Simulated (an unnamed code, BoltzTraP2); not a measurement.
# SnO: band edges, effective masses and transport

Aim: where do the bands of SnO have their extrema, how heavy are electrons and holes, and what Seebeck coefficient follows?

Main program and level: unnamed code; DFT PBEsol, scalar-relativistic, plane waves, PAW.

### Step 1. Starting point

The structure is orthorhombic, space group Pmn2_1 (No. 31). Conventional cell: a = 3.355 Å, b = 5.674 Å, c = 4.222 Å, α = 90.00°, β = 90.00°, γ = 90.00°. Nearest to Sn lie 3 O at 2.15 to 2.16 Å. Nearest to O lie 3 Sn at 2.15 to 2.16 Å. Farther neighbours and most contacts between anions are not listed.

### Step 2. A first look on a coarse mesh

A coarse mesh with broad smearing shows cheaply whether there is a gap and how far the cell is from rest. The later settings follow from it.

The input, input.yaml:

```yaml
crystal:
  lattice:
    - [3.355005, 0.0, 0.0]
    - [0.0, 5.674104, 0.0]
    - [0.0, 0.0, 4.22197]
  atoms:
    - { symbol: Sn, position: [0.0, 0.231909, 0.513144] }
    - { symbol: Sn, position: [0.5, 0.768091, 0.013144] }
    - { symbol: O, position: [0.0, 0.89125, 0.736857] }
    - { symbol: O, position: [0.5, 0.10875, 0.236857] }
kpoints:
  mp_grid: { grid: [6, 4, 4] }
hamiltonian:
  xc: pbesol
scf:
  occupations: { method: gaussian, width: 0.1 }
output:
  forces: true
  stress: true
  eigenvalues: true
```

Started as:

```bash
$ dft run input.yaml --threads 2 --pin off --max-ram 5120MiB --backend cpu --events-out ev --progress --plain --runs-dir out
```

Numbers of over 12 decimals in the logs are rounded to 6 here.

The program printed:

```text
Engine: dft, x86_64-unknown-linux-gnu
Pseudopotentials: kind: paw
Pseudopotential: Sn, paw, valence charge 14, recommended cutoff 420 eV (normal), Sn.paw
Pseudopotential: O, paw, valence charge 6, recommended cutoff 420 eV (normal), O.paw
Functional definition: PBEsol
  exchange = pbesol_x
  correlation = pbesol_c
Crystal: 4 atoms, lattice volume = 80.372 Å³
Basis set: ecut = 420 eV, 1551 PW (Γ), exchange–correlation on 48×80×60 points (8 copies of the dense FFT grid, shifted against one another)
Bands: 24, of which v1, the nominal top of the filled ones, is band 20 counted from 1 (19 counted from 0)
Symmetry: 4 space group operations
Space group: Pmn21 (ITA 31), of the structure as read, at distance tolerance 4.3e-5 Å
k-points: 36 of 96 (time reversal used)
Non-local potential: Sn, projectors of the file, l = 0: 2, l = 1: 2, l = 2: 2, l = 3: 2
Non-local potential: O, projectors of the file, l = 0: 2, l = 1: 2, l = 2: 1
PAW form: soft (Blöchl's): semilocal exchange-correlation on the pseudo side does not see the compensation charge
PAW frozen core: Sn, regenerated for the run's functional, and the local potential with it (the file was generated under x = pbe(κ = 0.804, μ = 0.219515), c = pbe(β = 0.066725))
PAW frozen core: O, regenerated for the run's functional, and the local potential with it (the file was generated under x = pbe(κ = 0.804, μ = 0.219515), c = pbe(β = 0.066725))
PAW one-centre angular grid: Sn, 590 points (default); XC on 64 Gauss nodes
PAW one-centre angular grid: O, 110 points (default); XC on 64 Gauss nodes
Initial density: superposition of atomic densities (neutral atoms: chi_scale 0, normalization atom), corrected by the library's trained network
Initial wavefunctions: pseudopotential atomic-orbital guess
Functional: x = pbesol(κ = 0.804, μ = 0.123457), c = pbesol(β = 0.046)
SCF iter   1: F=—  HF=-13021.033580 eV  |F-HF|=—  |Δ(HF+E_count)|=         —  Δρ=1.39e-2  dr2=1.49e-1  ethr=1.77e-3  ⟨swp⟩=6.1  Hψ=3977  notcnv=0
preconditioner: auto → Resta (q_TF=auto, 2.429 Å⁻¹)  ε∞=3.2  [insulator: Δε(μ)=1.476 eV  Ē_g=17.504 eV  σ=0.100 eV  W_gap=1.00  n_scr=20 (ndim 8)  ℏωp=26.2 eV  f_vac=0.008  D(μ)=0.00/eV (n_scr^D=0)  ε∞_Penn≈3.2]
SCF iter   2: F=—  HF=-13021.004137 eV  |F-HF|=—  |Δ(HF+E_count)|=   2.94e-2  Δρ=3.36e-3  dr2=1.08e-2  ethr=3.73e-4  ⟨swp⟩=2.0  Hψ=1306  notcnv=0
SCF iter   3: F=—  HF=-13021.002513 eV  |F-HF|=—  |Δ(HF+E_count)|=   1.62e-3  Δρ=8.35e-4  dr2=3.04e-4  ethr=2.70e-5  ⟨swp⟩=2.0  Hψ=1127  notcnv=0
SCF iter   4: F=—  HF=-13021.002509 eV  |F-HF|=—  |Δ(HF+E_count)|=   3.60e-6  Δρ=2.08e-4  dr2=2.08e-5  ethr=7.59e-7  ⟨swp⟩=2.0  Hψ=1224  notcnv=0
SCF iter   5: F=—  HF=-13021.002490 eV  |F-HF|=—  |Δ(HF+E_count)|=   1.96e-5  Δρ=2.53e-5  dr2=4.80e-7  ethr=5.20e-8  ⟨swp⟩=2.0  Hψ=1217  notcnv=0
SCF iter   6: F=-13021.002490 eV  HF=-13021.002490 eV  |F-HF|=1.13e-8  |Δ(HF+E_count)|=   3.57e-7  Δρ=7.05e-6  dr2=4.17e-8  ethr=2.50e-10  ⟨swp⟩=6.9  Hψ=4128  notcnv=0
SCF 1 converged in 6 iterations: F = -13021.002490 eV  dr2 = 4.17e-8
  greatest PAW one-centre occupation: 0.993 electrons in one spin orbital (limit 2), on the Sn atom at site 1 (counted from 0), in its partial waves of l = 2
SCF converged after 6 iterations
Free energy (F): -13021.002490 eV
Harris-Foulkes:  -13021.002490 eV  (|F-HF|=1.13e-8)
Internal energy: -13021.002490 eV  (E = F + TS)
E sigma→0 (E₀):  -13021.002490 eV
Fermi energy:    7.943336 eV
--- Per-component energies (eV) ---
  E_band       = -259.044727
  E_kinetic    = 719.543143
  E_local      = -3020.936646  (includes V_loc(G=0)·N_el)
  E_nonlocal   = 35.904044
  E_hartree    = 1581.941654
  E_xc         = -902.884864
  E_vxc        = -378.816398  (∫ρ·V_xc dr)
  E_paw        = -8433.582704  (= ΣΔE_a)
  E_vpaw       = -778.621697  (= ΣTr[D̂ρ^β])
  E_aug_tail   = 0.004801  (compensation charges beyond the density's cutoff)
  E_ewald      = -3001.632174
  E_core_change = 0.640255  (= ΣΔE_core)
  E_smearing   = -0.000000  (= −TS)
  E_closure    = -0.000000  (closes the sum)
  Σ components = -13021.002490   (vs F -13021.002490, Δ=0.00e0)
--- Forces (eV/Å), atoms counted from 1 ---
  atom   1  Sn     0.00000000    -0.40989452    -0.12405639
  atom   2  Sn     0.00000000     0.40989452    -0.12405639
  atom   3  O      0.00000000     0.11623157     0.12414785
  atom   4  O      0.00000000    -0.11623157     0.12414785
  max |Σ_I F_I| component: 1.83e-4 eV/Å
--- Stress (GPa, compression-positive) ---
       -3.756226       0.000000       0.000000
        0.000000      -2.807099       0.000000
        0.000000       0.000000      -2.678442
  P = ⅓ Tr σ = -3.0806 GPa (-30.806 kbar)
--- Band table (eV; the first three rows and the last of 36) ---
  k-point 0: bands = [... 16 lower, 3.6678, 4.5347, 5.1205, 7.1515, 9.7759, 10.2800, 12.9833, 13.0311]
  k-point 1: bands = [... 16 lower, 3.9295, 4.3814, 5.4668, 6.2475, 9.6868, 10.3492, 11.8294, 13.0362]
  k-point 2: bands = [... 16 lower, 3.9742, 3.9742, 5.4962, 5.4962, 9.7832, 9.7832, 12.3351, 12.3351]
  k-point 35: bands = [... 16 lower, 3.7314, 3.7314, 6.7223, 6.7223, 9.5374, 9.5374, 11.2663, 11.2663]
```

Elapsed: 1.8 s, on 2 threads of Intel Xeon Platinum 8488C (Sapphire Rapids), shared host; peak memory 0.39 GiB.

In the SCF lines HF is the Harris–Foulkes energy and dr2 the Hartree energy of the density residual, in eV; the loop may stop once dr2 is under the threshold and the program's other checks hold. Hψ counts applications of the Hamiltonian.

A gap read on the k-mesh alone can miss the band edges.

Numbers from this step:

```yaml
free_energy: -13021.0025 eV
pressure: -3.081 GPa
energy_per_atom: -3255.2506 eV
volume_per_atom: 20.09 Å³
vbm_k: 0, 0, 0
cbm_k: 0.3333, -0.5, 0
gap_on_the_ground_state_mesh: 1.587 eV
direct_gap_on_the_ground_state_mesh: 2.333 eV
```

Force by atom:

```csv
atom,x (eV/Å),y (eV/Å),z (eV/Å),size
Sn1,0.000,-0.410,-0.124,0.428
Sn2,0.000,0.410,-0.124,0.428
O3,0.000,0.116,0.124,0.170
O4,0.000,-0.116,0.124,0.170
```

The cell starts stretched (-3.1 GPa), and the mesh shows a gap of 1.59 eV.

### Step 3. Relaxation, k-mesh 8×6×6

Gaps and masses hang on the geometry, which is therefore relaxed at this level first.

input.yaml, the sections that differ from step 2:

```yaml
kpoints:
  mp_grid: { grid: [8, 6, 6] }
scf:
  occupations: { method: gaussian, width: 0.02 }
output:
  forces: true
  stress: true
  eigenvalues: true
  write_density: true
  write_potential: true
  elf: true
  volumetric_format: npy
relax:
  adjacent_minimum: "off"
  f_tol: 0.005
  max_steps: 80
  cell: { stress_tol: 0.05 }
# crystal, hamiltonian: as in step 2
```

The program printed:

```text
[...]
Crystal: 4 atoms, lattice volume = 80.372 Å³
Basis set: ecut = 420 eV, 1551 PW (Γ), exchange–correlation on 48×80×60 points (8 copies of the dense FFT grid, shifted against one another)
Bands: 24, of which v1, the nominal top of the filled ones, is band 20 counted from 1 (19 counted from 0)
Symmetry: 4 space group operations
[...]
k-points: 80 of 288 (time reversal used)
[...]
SCF iter   1: F=—  HF=-13021.033218 eV  |F-HF|=—  |Δ(HF+E_count)|=         —  Δρ=1.39e-2  dr2=1.50e-1  ethr=1.77e-3  ⟨swp⟩=6.4  Hψ=9042  notcnv=0
[...]
SCF iter   6: F=-13021.001951 eV  HF=-13021.001951 eV  |F-HF|=1.18e-8  |Δ(HF+E_count)|=   3.48e-7  Δρ=7.01e-6  dr2=4.24e-8  ethr=2.50e-10  ⟨swp⟩=11.1  Hψ=14808  notcnv=0
SCF 1 converged in 6 iterations: F = -13021.001951 eV  dr2 = 4.24e-8
[...]
relax step   1: F+E_penalty+E_count = -13021.00195132 eV  Δ(F+E_penalty+E_count) = +0.000e0 eV  max|allowed force component| = 4.078e-1 eV/Å  Δτ_max = 0.0000 Å  P = -3.072 GPa  Ω = 80.372 Å³  (6 SCF iters, dr2 threshold 1.00e-7 eV, accepted)
Crystal: 4 atoms, lattice volume = 76.471 Å³
Basis set: ecut = 420 eV, 1473 PW (Γ), exchange–correlation on 48×80×60 points (8 copies of the dense FFT grid, shifted against one another)
[...]
iter 1 solved again at ethr=3.61e-5 eV; its pass at ethr=3.10e-3 eV (dr2=1.44e-2 eV) is discarded
[...]
SCF iter   6: F=-13021.045577 eV  HF=-13021.045577 eV  |F-HF|=1.64e-8  |Δ(HF+E_count)|=   1.49e-7  Δρ=6.67e-6  dr2=2.40e-8  ethr=5.83e-10  ⟨swp⟩=7.9  Hψ=13887  notcnv=0
SCF 2 converged in 6 iterations: F = -13021.045577 eV  dr2 = 2.40e-8
relax step   2: F+E_penalty+E_count = -13021.04557707 eV  Δ(F+E_penalty+E_count) = -4.363e-2 eV  max|allowed force component| = 1.127e-2 eV/Å  Δτ_max = 0.0130 Å  P = +0.023 GPa  Ω = 76.471 Å³  energy of the carried Pulay correction = +1.026e-2 eV  (6 SCF iters, dr2 threshold 4.00e-7 eV, accepted)
Crystal: 4 atoms, lattice volume = 76.355 Å³
Basis set: ecut = 420 eV, 1481 PW (Γ), exchange–correlation on 48×80×60 points (8 copies of the dense FFT grid, shifted against one another)
[...]
SCF iter   6: F=-13021.046443 eV  HF=-13021.046443 eV  |F-HF|=1.27e-11  |Δ(HF+E_count)|=  8.71e-10  Δρ=2.83e-7  dr2=5.62e-11  ethr=2.58e-12  ⟨swp⟩=5.3  Hψ=10746  notcnv=0
SCF 3 converged in 6 iterations: F = -13021.046443 eV  dr2 = 5.62e-11
[...]
relax step   3: F+E_penalty+E_count = -13021.04644341 eV  Δ(F+E_penalty+E_count) = -8.663e-4 eV  max|allowed force component| = 1.091e-2 eV/Å  Δτ_max = 0.0010 Å  P = +0.030 GPa  Ω = 76.355 Å³  energy of the carried Pulay correction = +1.057e-2 eV  (6 SCF iters, dr2 threshold 1.15e-7 eV, accepted)
[... from here on, the SCF cycles and remarks between the steps are left out ...]
relax step   4: F+E_penalty+E_count = -13021.04767970 eV  Δ(F+E_penalty+E_count) = -1.236e-3 eV  max|allowed force component| = 1.069e-2 eV/Å  Δτ_max = 0.0037 Å  P = +0.025 GPa  Ω = 76.081 Å³  energy of the carried Pulay correction = +1.131e-2 eV  (6 SCF iters, dr2 threshold 3.36e-8 eV, accepted)
relax step   5: F+E_penalty+E_count = -13021.04912194 eV  Δ(F+E_penalty+E_count) = -1.442e-3 eV  max|allowed force component| = 4.250e-2 eV/Å  Δτ_max = 0.0164 Å  P = +0.102 GPa  Ω = 75.646 Å³  energy of the carried Pulay correction = +1.250e-2 eV  (6 SCF iters, dr2 threshold 1.32e-8 eV, accepted)
relax step   6: F+E_penalty+E_count = -13021.05120206 eV  Δ(F+E_penalty+E_count) = -2.080e-3 eV  max|allowed force component| = 3.134e-2 eV/Å  Δτ_max = 0.0126 Å  P = -0.032 GPa  Ω = 74.970 Å³  energy of the carried Pulay correction = +1.434e-2 eV  (6 SCF iters, dr2 threshold 1.13e-7 eV, accepted)
relax step   7: F+E_penalty+E_count = -13021.05051095 eV  Δ(F+E_penalty+E_count) = +6.911e-4 eV  max|allowed force component| = 7.325e-3 eV/Å  Δτ_max = 0.0053 Å  P = +0.015 GPa  Ω = 75.290 Å³  energy of the carried Pulay correction = +1.347e-2 eV  (6 SCF iters, dr2 threshold 7.63e-8 eV, accepted)
relax step   8: F+E_penalty+E_count = -13021.05060178 eV  Δ(F+E_penalty+E_count) = -9.083e-5 eV  max|allowed force component| = 6.064e-3 eV/Å  Δτ_max = 0.0019 Å  P = -0.061 GPa  Ω = 75.270 Å³  energy of the carried Pulay correction = +1.352e-2 eV  (6 SCF iters, dr2 threshold 8.58e-9 eV, accepted)
relax step   9: F+E_penalty+E_count = -13021.05074816 eV  Δ(F+E_penalty+E_count) = -1.464e-4 eV  max|allowed force component| = 2.044e-3 eV/Å  Δτ_max = 0.0009 Å  P = +0.014 GPa  Ω = 75.222 Å³  energy of the carried Pulay correction = +1.366e-2 eV  (6 SCF iters, accepted)
relax step  10: F+E_penalty+E_count = -13021.04173214 eV  Δ(F+E_penalty+E_count) = +9.016e-3 eV  max|allowed force component| = 1.906e-3 eV/Å  Δτ_max = 0.0000 Å  P = -0.180 GPa  Ω = 75.222 Å³  stress off target by 2.75e-1 GPa  SCF on the basis re-selected at this cell (its energy is not comparable with the rows above)  (6 SCF iters)
relax step  11: F+E_penalty+E_count = -13021.04700421 eV  Δ(F+E_penalty+E_count) = -5.272e-3 eV  max|allowed force component| = 6.709e-2 eV/Å  Δτ_max = 0.0406 Å  P = +0.045 GPa  Ω = 73.371 Å³  energy of the carried Pulay correction = +4.919e-3 eV  (6 SCF iters, dr2 threshold 1.88e-7 eV, accepted)
relax step  12: F+E_penalty+E_count = -13021.04602544 eV  Δ(F+E_penalty+E_count) = +9.788e-4 eV  max|allowed force component| = 1.133e-2 eV/Å  Δτ_max = 0.0224 Å  P = -0.027 GPa  Ω = 74.070 Å³  energy of the carried Pulay correction = +3.096e-3 eV  (6 SCF iters, dr2 threshold 2.81e-7 eV, accepted)
relax step  13: F+E_penalty+E_count = -13021.04616385 eV  Δ(F+E_penalty+E_count) = -1.384e-4 eV  max|allowed force component| = 2.285e-3 eV/Å  Δτ_max = 0.0031 Å  P = -0.002 GPa  Ω = 74.032 Å³  energy of the carried Pulay correction = +3.197e-3 eV  (6 SCF iters, dr2 threshold 8.02e-9 eV, accepted)
relax step  14: F+E_penalty+E_count = -13021.04350446 eV  Δ(F+E_penalty+E_count) = +2.659e-3 eV  max|allowed force component| = 2.162e-3 eV/Å  Δτ_max = 0.0000 Å  P = -0.035 GPa  Ω = 74.032 Å³  stress off target by 1.03e-1 GPa  SCF on the basis re-selected at this cell (its energy is not comparable with the rows above)  (6 SCF iters)
relax step  15: F+E_penalty+E_count = -13021.04450191 eV  Δ(F+E_penalty+E_count) = -9.974e-4 eV  max|allowed force component| = 3.938e-4 eV/Å  Δτ_max = 0.0063 Å  P = -0.005 GPa  Ω = 73.740 Å³  energy of the carried Pulay correction = +7.942e-4 eV  (6 SCF iters, dr2 threshold 2.64e-8 eV, accepted)
relax step  16: F+E_penalty+E_count = -13021.04472754 eV  Δ(F+E_penalty+E_count) = -2.256e-4 eV  max|allowed force component| = 6.570e-4 eV/Å  Δτ_max = 0.0017 Å  P = +0.002 GPa  Ω = 73.660 Å³  energy of the carried Pulay correction = +1.007e-3 eV  (7 SCF iters, accepted)
[...]
SCF iter   6: F=-13021.043700 eV  HF=-13021.043700 eV  |F-HF|=7.28e-12  |Δ(HF+E_count)|=  2.55e-11  Δρ=6.43e-8  dr2=1.20e-12  ethr=1.00e-12  ⟨swp⟩=5.0  Hψ=8493  notcnv=0
SCF 17 converged in 6 iterations: F = -13021.043700 eV  dr2 = 1.20e-12
relax step  17: F+E_penalty+E_count = -13021.04370034 eV  Δ(F+E_penalty+E_count) = +1.027e-3 eV  max|allowed force component| = 7.425e-4 eV/Å  Δτ_max = 0.0000 Å  P = -0.004 GPa  Ω = 73.660 Å³  stress off target by 3.69e-2 GPa  SCF on the basis re-selected at this cell (its energy is not comparable with the rows above)  (6 SCF iters)
[...]
SCF converged after 6 iterations
Free energy (F): -13021.043700 eV
[...]
Internal energy: -13021.043700 eV  (E = F + TS)
E sigma→0 (E₀):  -13021.043700 eV
Fermi energy:    8.929633 eV
[...]
--- Forces (eV/Å), atoms counted from 1 ---
  atom   1  Sn     0.00000000     0.00074255     0.00024521
  atom   2  Sn     0.00000000    -0.00074255     0.00024521
  atom   3  O      0.00000000     0.00023349    -0.00024507
  atom   4  O      0.00000000    -0.00023349    -0.00024507
  max |Σ_I F_I| component: 2.93e-7 eV/Å
--- Stress (GPa, compression-positive) ---
        0.007230      -0.000000       0.000000
       -0.000000       0.017557      -0.000000
        0.000000      -0.000000      -0.036897
  P = ⅓ Tr σ = -0.0040 GPa (-0.040 kbar)
--- Band table (eV; the first three rows and the last of 80) ---
  k-point 0: bands = [... 16 lower, 4.4986, 5.5802, 6.0672, 8.3098, 11.5269, 11.5552, 14.5794, 14.5832]
  k-point 1: bands = [... 16 lower, 4.6683, 5.5200, 6.3997, 7.9124, 11.2278, 11.7052, 13.4985, 14.6266]
  k-point 2: bands = [... 16 lower, 4.9284, 5.3249, 6.7652, 7.0699, 10.8174, 11.4306, 12.9915, 14.4919]
  k-point 79: bands = [... 16 lower, 4.4812, 4.4812, 7.8356, 7.8356, 10.6736, 10.6736, 12.4777, 12.4777]
--- Relaxed structure (14 steps of the walk, 14 accepted, 3 SCFs on fresh bases) ---
  F+E_penalty+E_count = -13021.04370034 eV   max|allowed force component| = 7.425e-4 eV/Å   (the final SCF, on the basis selected at the relaxed cell)
  cell:  # Å, volume = 73.6603 Å³
    - [3.315609, 0.0, 0.0]
    - [0.0, 5.705001, 0.0]
    - [0.0, 0.0, 3.894164]
  atoms:
    - { symbol: Sn, position: [0, 0.233788, 0.526174] }
    - { symbol: Sn, position: [0.5, 0.766212, 0.026174] }
    - { symbol: O, position: [0.0, 0.885357, 0.723827] }
    - { symbol: O, position: [0.5, 0.114643, 0.223827] }
```

Wall time 85 s (2 threads); peak memory 0.54 GiB; 2.8 min of CPU time.

Relaxation path:

| step | energy less that of the first step (eV) | largest force component (eV/Å) | pressure (GPa) | volume (Å³) |
| --- | --- | --- | --- | --- |
| 1 | 0.0000 | 0.4078 | -3.07 | 80.37 |
| 2 | -0.0436 | 0.0113 | 0.02 | 76.47 |
| 3 | -0.0445 | 0.0109 | 0.03 | 76.35 |
| 4 | -0.0457 | 0.0107 | 0.03 | 76.08 |
| 5 | -0.0472 | 0.0425 | 0.10 | 75.65 |
| 6 | -0.0493 | 0.0313 | -0.03 | 74.97 |
| 7 | -0.0486 | 0.0073 | 0.01 | 75.29 |
| 8 | -0.0487 | 0.0061 | -0.06 | 75.27 |
| 9 | -0.0488 | 0.0020 | 0.01 | 75.22 |
| 10* | -0.0398 | 0.0019 | -0.18 | 75.22 |
| 11 | -0.0451 | 0.0671 | 0.04 | 73.37 |
| 12 | -0.0441 | 0.0113 | -0.03 | 74.07 |
| 13 | -0.0442 | 0.0023 | 0.00 | 74.03 |
| 14* | -0.0416 | 0.0022 | -0.04 | 74.03 |
| 15 | -0.0426 | 0.0004 | 0.00 | 73.74 |
| 16 | -0.0428 | 0.0007 | 0.00 | 73.66 |
| 17* | -0.0417 | 0.0007 | 0.00 | 73.66 |

Relaxation steps marked * repeat the geometry before them on a plane-wave basis chosen anew for their cell, so energy and pressure can jump there.

The run keeps the 4 symmetry operations that it works with, so distortions that break them were not tested.

```
conventional cell, symmetrised  before  after  change
                         a (Å)   3.355  3.316  -1.2 %
                         b (Å)   5.674  5.705  +0.5 %
                         c (Å)   4.222  3.894  -7.8 %
              volume (Å³/atom)   20.09  18.42  -8.4 %
```

The atoms that moved most (Å, as changes of fractional coordinates times the final cell):

```csv
atom,dx,dy,dz,length
O4,0.000,0.034,-0.051,0.061
O3,0.000,-0.034,-0.051,0.061
Sn2,0.000,-0.011,0.051,0.052
Sn1,0.000,0.011,0.051,0.052
```

Final coordinates:

```xyz
4
Lattice="3.3156 0.0000 0.0000 0.0000 5.7050 0.0000 0.0000 0.0000 3.8942" Properties=species:S:1:pos:R:3 pbc="T T T"
Sn    0.0000    1.3338    2.0490
Sn    1.6578    4.3712    0.1019
O     0.0000    5.0510    2.8187
O     1.6578    0.6540    0.8716
```

Numbers from this step:

* free energy: -13021.0437 eV
* pressure: -0.004037 GPa
* energy per atom: -3255.2609 eV
* volume per atom: 18.42 Å³
* CBM k: 0.375, -0.5, 0
* gap on the ground-state mesh: 1.240 eV
* direct gap on the ground-state mesh: 1.859 eV

ELF in the bc plane at fractional x = 0.000, with atoms of Sn and O within 0.2 Å of it. It is the smooth field of the valence electrons, not physical close to the nuclei.

Values, 10 rows by 16 columns, each cell a mean:
```
0.43 0.15 0.10 0.18 0.30 0.37 0.30 0.14 0.07 0.06 0.08 0.14 0.36 0.62 0.73 0.69
0.69 0.31 0.21 0.32 0.44 0.56 0.65 0.45 0.15 0.05 0.07 0.29 0.65 0.75 0.71 0.80
0.74 0.31 0.25 0.30 0.34 0.44 0.57 0.66 0.34 0.06 0.09 0.45 0.77 0.66 0.37 0.69
0.60 0.23 0.17 0.06 0.05 0.23 0.47 0.65 0.50 0.10 0.07 0.45 0.79 0.83 0.74 0.80
0.31 0.21 0.10 0.01 0.00 0.12 0.42 0.60 0.53 0.12 0.04 0.23 0.60 0.78 0.79 0.68
0.13 0.21 0.18 0.06 0.05 0.23 0.44 0.57 0.42 0.10 0.03 0.06 0.16 0.31 0.35 0.24
0.07 0.14 0.23 0.26 0.29 0.36 0.43 0.44 0.22 0.08 0.06 0.06 0.05 0.05 0.05 0.05
0.04 0.08 0.12 0.16 0.21 0.26 0.29 0.19 0.09 0.09 0.11 0.11 0.09 0.06 0.04 0.03
0.03 0.03 0.05 0.07 0.08 0.09 0.08 0.06 0.07 0.10 0.14 0.14 0.12 0.11 0.09 0.05
0.10 0.04 0.03 0.04 0.06 0.07 0.06 0.05 0.06 0.09 0.12 0.13 0.16 0.24 0.31 0.26
```
Columns run along b (5.7 Å), rows up along c (3.9 Å). Atoms in or near the plane, at fractional coordinates: Sn at (0.23, 0.53), O at (0.89, 0.72).

Valence density in the bc plane at fractional x = 0.000, with atoms of Sn and O within 0.2 Å of it. It is the smooth field of the valence electrons, not physical close to the nuclei.

Ten steps, logarithmic in the rise over the least value, from '_' (0 e/Å³) to '@' (13 e/Å³), each cell a mean:
```
::____________________..::--==--
--::..::::....________..==**##**
==----++++==::..______::++##%%##
====**%%%%**--::______..==**##**
::==##@@@@##==::________::--==--
..--**%%%%**--..__________......
__..--++++--::..________________
____........____________________
________________________________
______________________..........
```
Columns run along b (5.7 Å), rows up along c (3.9 Å). Atoms in or near the plane, at fractional coordinates: Sn at (0.23, 0.53), O at (0.89, 0.72).

(Continued in part 2 of 4.)

[Launcher and loader lines and one remark on files are left out of these logs.]

[Logs are printed without paths, hosts, clocks, repeated set-up lines and the standing remarks that a program may print on its own settings, such as how far it seeks lower states.]

[Hosts, paths, dates, database ids (printed as entryN), source tags and the programs' standing remarks are cut or masked in the printed files.]
